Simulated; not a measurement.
# From J_ij to an ordering temperature, by hand: CoH

Task: from a short table of exchange couplings for CoH, derive the molecular field and what follows from it.

Program: an electronic-structure code. Level of theory: r²SCAN; plane-wave spin-polarised DFT, collinear, default PAW files, exchange couplings from one run's states. Results are calculated unless marked as measured.

## (1) Starting point

The structure is cubic, space group Fm-3m (No. 225). The conventional cell has a = 3.686 Å, b = 3.686 Å, c = 3.686 Å, α = 90.00°, β = 90.00°, γ = 90.00°. Nearest to Co lie 6 H at 1.84 Å. Nearest to H lie 6 Co at 1.84 Å. Farther neighbours are not listed.

## (2) What the run gave

File input.yaml:

```yaml
crystal:
  lattice:
    - [0.0, 1.84296171, 1.84296171]
    - [1.84296171, 0.0, 1.84296171]
    - [1.84296171, 1.84296171, 0.0]
  atoms:
    - { symbol: Co, position: [0.0, 0.0, 0.0], spin: 1.5 }
    - { symbol: H, position: [0.5, 0.5, 0.5] }
magnetization:
  spin_polarized: true
kpoints:
  mp_grid: { grid: [18, 18, 18] }
  band_path:
    path:
      - [0.0, 0.0, 0.0]
      - [0.5, 0.0, 0.5]
      - [0.625, 0.25, 0.625]
      - [0.375, 0.375, 0.75]
      - [0.0, 0.0, 0.0]
      - [0.5, 0.5, 0.5]
      - [0.5, 0.25, 0.75]
    npoints: 11
hamiltonian:
  xc: r2scan
scf:
  occupations: { method: fermi_dirac, width: 0.1 }
  lower_state_search: "off"
output:
  write_bands: true
  eigenstates:
    nscf_kmesh: { grid: [18, 18, 18] }
    top_band: c13
    exchange_couplings: { magnetic: [{ species: Co }] }
checkpoint:
  read: ground.run
```

Launch:

```sh
$ dft run input.yaml --threads 2 --pin off --max-ram 5120MiB --backend cpu --events-out ev --progress --plain --runs-dir out
```

Numbers of over 12 decimals in the logs are rounded to 6 here.

Output:

```text
[...]
k-point 0 ↑: bands = [... 5 lower, 14.3859, 14.3859, 14.3859, 15.6632, 15.6632, 33.0960, 39.0135, 39.4874, ... 1 higher]
  k-point 1 ↑: bands = [... 5 lower, 14.3531, 14.4117, 14.4117, 15.6469, 15.6469, 32.4955, 38.4649, 39.4130, ... 1 higher]
  k-point 2 ↑: bands = [... 5 lower, 14.2571, 14.4795, 14.4795, 15.6085, 15.6085, 31.0436, 37.1320, 39.2340, ... 1 higher]
  k-point 194 ↓: bands = [... 5 lower, 15.0781, 15.4703, 16.9704, 19.0193, 21.9077, 23.1737, 24.5680, 26.8274, ... 1 higher]
[key lines of the parts left out:]
SCF converged after 2 iterations
Magnetization: 1.4212 μB (9.7106 up, 8.2894 down)
Free energy (F): -5147.321562 eV
Fermi energy:    17.859924 eV
```

It took 11 min on 2 threads of Arm Neoverse N1, shared host; peak memory 1.2 GiB.

This run about the ferromagnetic state, at constrained moments, gave the couplings below. The convention is E = −Σ J_ij e_i·e_j over ordered pairs of unit vectors, so every pair counts twice and J > 0 favours parallel moments. The Co atoms that carry the moments see the same couplings, so one of them stands for all; s is +1 for neighbours whose moment is parallel in this state and −1 for opposed ones.

```
distance (Å)  neighbours z   s  J (meV)
        2.61            12  +1     18.1
        3.69             6  +1    -1.71
        4.51            24  +1   -0.499
        5.21            12  +1    0.481
        5.83            24  +1  -0.0294
        6.38             8  +1    0.123
        6.90            48  +1    0.331
        7.37             6  +1     -0.8
        7.82            24  +1    0.315
        7.82            12  +1    -0.68
        8.24            24  +1   -0.221
        8.64            24  +1  -0.0307
        9.03            24  +1    -0.36
        9.40            48  +1    0.308
        9.40            24  +1  -0.0565
```

Shells beyond 9.40 Å are left out: from this cut on the running sum stays, over the next shells, within 2.5 % of the sum out to 10.4 Å, so closeness to the program's value is partly built in; the exercise shows the formula.

## (3) The molecular field

Replace the neighbours of one spin by their thermal mean, ⟨e_j⟩ = s_j m ẑ. Since each pair enters the energy twice, the spin feels E = −h e_z with h = 2 J₀ m and J₀ = Σ z s J. A classical unit vector in this field has m = L(h/k_BT), and the Langevin function starts as L(x) ≈ x/3. A solution with m ≠ 0 first appears where 2 J₀/(3 k_BT) = 1.

| distance (Å) | z × s × J | term (meV) | running J₀ (meV) | 2 J₀/3k_B (K) |
| --- | --- | --- | --- | --- |
| 2.61 | 12 × (+1) × (18.1) | 217 | 217 | 1680 |
| 3.69 | 6 × (+1) × (-1.71) | -10.3 | 207 | 1601 |
| 4.51 | 24 × (+1) × (-0.499) | -12.0 | 195 | 1508 |
| 5.21 | 12 × (+1) × (0.481) | 5.77 | 201 | 1553 |
| 5.83 | 24 × (+1) × (-0.0294) | -0.706 | 200 | 1548 |
| 6.38 | 8 × (+1) × (0.123) | 0.984 | 201 | 1555 |
| 6.90 | 48 × (+1) × (0.331) | 15.9 | 217 | 1678 |
| 7.37 | 6 × (+1) × (-0.8) | -4.80 | 212 | 1641 |
| 7.82 | 24 × (+1) × (0.315) | 7.56 | 220 | 1699 |
| 7.82 | 12 × (+1) × (-0.68) | -8.16 | 212 | 1636 |
| 8.24 | 24 × (+1) × (-0.221) | -5.30 | 206 | 1595 |
| 8.64 | 24 × (+1) × (-0.0307) | -0.737 | 205 | 1590 |
| 9.03 | 24 × (+1) × (-0.36) | -8.64 | 197 | 1523 |
| 9.40 | 48 × (+1) × (0.308) | 14.8 | 212 | 1637 |
| 9.40 | 24 × (+1) × (-0.0565) | -1.36 | 210 | 1627 |

With k_B = 0.08617 meV/K: T = 2 × 210.2 / (3 × 0.08617) = 1627 K. The program, summing all shells, gives 1613 K.

## (4) A magnon energy

A small precession e_i ∝ exp(iq·R_i) about the ferromagnet obeys ħω(q) = (2g/μ)[J(0) − J(q)], without damping, with g = 2, μ = 1.415 the moment in Bohr magnetons that a rotation carries, and J(q) = Σ J cos(q·R). At the point X, q = (0.500, 0.000, 0.500) in fractions of the reciprocal vectors:

| distance (Å) | z | Σ cos(q·R) | (z − Σ cos) × J (meV) |
| --- | --- | --- | --- |
| 2.61 | 12 | -4.00 | 290 |
| 3.69 | 6 | 6.00 | 0 |
| 4.51 | 24 | -8.00 | -16.0 |
| 5.21 | 12 | 12.00 | 0 |
| 5.83 | 24 | -8.00 | -0.941 |
| 6.38 | 8 | 8.00 | 0 |
| 6.90 | 48 | -16.00 | 21.2 |
| 7.37 | 6 | 6.00 | 0 |
| 7.82 | 24 | -8.00 | 10.1 |
| 7.82 | 12 | -4.00 | -10.9 |
| 8.24 | 24 | 24.00 | 0 |
| 8.64 | 24 | -8.00 | -0.982 |
| 9.03 | 24 | 24.00 | 0 |
| 9.40 | 48 | -16.00 | 19.7 |
| 9.40 | 24 | -8.00 | -1.81 |

The sum is 310 meV, so ħω = 4 × 310.0 / 1.415 = 876 meV. The program's branch has 894 meV there.

## (5) Long waves

For small q, 1 − cos(q·R) ≈ (q·R)²/2, and the mean over directions gives q²R²/6. So ħω = D q² with D = (4/μ) Σ z J R²/6 = 843 meV Å² from the listed shells; the program's fit gives 731 meV Å². The weight R² lets far shells count more here than in J₀, so the short table is less accurate for D.

## (6) Energies of other orders

The energy of a collinear order is −Σ z s J a spin, with the signs s of that order. Summed by program over every pair out to 10.4 Å, against the free energies of self-consistent runs at a smearing of 0.1 eV (meV a magnetic atom, above «ferro +»; q in fractions of the reciprocal vectors of the smallest cell):

| typed order | from the couplings | self-consistent | largest moment (μB) |
| --- | --- | --- | --- |
| antiferro q=(0,0,1/2) +− | 209 | 20.6 | 1.49 |
| antiferro q=(0,1/2,1/2) +− | 317 | 283 | 0.80 |

## (7) Results

| Property | Result |
| --- | --- |
| J₀ from the table | 210 meV |
| mean-field temperature by hand | 1627 K |
| mean-field temperature of the program | 1613 K |
| magnon at X, by hand and by the program | 876 and 894 meV |
| spin-wave stiffness, by hand and by the program | 843 and 731 meV Å² |

The table gives J₀ = 210 meV and a mean-field temperature of 1627 K, 0.85 % from the program's value. Summed by distance, the neighbours at 2.61 Å support the order most, with 217 meV. The negative terms, 9 of 15, work against the order and lower J₀ by 51.9 meV together. The couplings miss the energies of the other orders by up to 913 %; leaving out the last 1 Å of pairs moves the sums by up to 6.27 meV. Fluctuations lower the estimate: 1209 K by Tyablikov, against 1613 K in mean field.

To bear in mind: This exercise is set only for crystals whose listed pairs give the program's mean-field value within 4 %, so that agreement is no test of the method. Temperatures are for classical spins of fixed length. The cell is a computed entry of a database, at its computed volume; whether it is the phase that this substance takes at low temperature was not checked, so the results belong to this structure alone. Left out of this account: 1 Monte Carlo run that failed a check (kept pairs that miss the full mean field or do not join the spins in all directions, a cold end out of equilibrium, or a doubtful anisotropy). The program's own search for lower states was off in the run that this rests on.

[Logs and program files are shortened in this print: banners, set-up blocks, solver, clock and traceback lines can be left out without a mark of their own.]

[Logs are printed without paths, hosts, clocks, repeated set-up lines and the standing remarks that a program may print on its own settings, such as how far it seeks lower states.]

[Hosts, paths, dates, database ids (printed as entryN), source tags and the programs' standing remarks are cut or masked in the printed files.]

[Where a cell is said to come from a database of computed structures, the database is the Materials Project.]
